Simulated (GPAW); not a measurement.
Two runs on Ca2Ge (Fm-3m).

```xyz
3
Lattice="0.0000 3.5937 3.5937 3.5937 0.0000 3.5937 3.5937 3.5937 0.0000" Properties=species:S:1:pos:R:3 pbc="T T T"
Ca    5.3906    5.3906    5.3906
Ca    1.7969    1.7969    1.7969
Ge    0.0000    0.0000    0.0000
```

The cell and positions are those that the Materials Project relaxed with its own functionals (PBE, PBE+U or r2SCAN), kept fixed.

The first (GPAW, G0W0 on LDA, PAW, 4×4×4 mesh, 145 bands, screening to 78 eV, Godby-Needs plasmon pole) moved the gap on the mesh from 0.55 eV to 1.04 eV.

Question: What gap does the second give (GPAW, one-shot PBE0 on LDA, PAW, 4×4×4 mesh, static)?

1.77 eV, that is +0.72 eV from the first. A hybrid holds a fixed share of exchange, and no screening is computed.

The 4×4×4 mesh is coarse for this cell, which bears on the long-range parts of exchange and screening.

Measured cost of this study's runs, whether or not they are used above (GPAW, Ca2Ge, 3 atoms, cutoff 450 eV), all on 4 MPI ranks of Arm Neoverse V2, shared host:

| run | level | k-mesh | bands | screening cutoff | frequencies | wall time |
| --- | --- | --- | --- | --- | --- | --- |
| SCF | LDA | 6×6×6 | – | – | – | 7.5 s |
| states at fixed density | LDA | 4×4×4 | 322 | – | – | 20 s |
| G0W0 | LDA | 4×4×4 | 145 | 78 eV | plasmon pole | 33 s |
| hybrid levels | PBE0 on LDA | 4×4×4 | – | – | – | 3.2 s |

Each time is that of one step. Some steps read the files of earlier runs, which need not all be listed here.

[Paths, hosts, dates, memory and timing lines, banners, echoed tables and standing remarks are left out of the program output.]

[Logs are printed without paths, hosts, clocks, repeated set-up lines and the standing remarks that a program may print on its own settings, such as how far it seeks lower states.]

[Runs of the session that timed out or met a known fault of the program may be left out.]

[Hosts, paths, dates, database ids (printed as entryN), source tags and the programs' standing remarks are cut or masked in the printed files.]
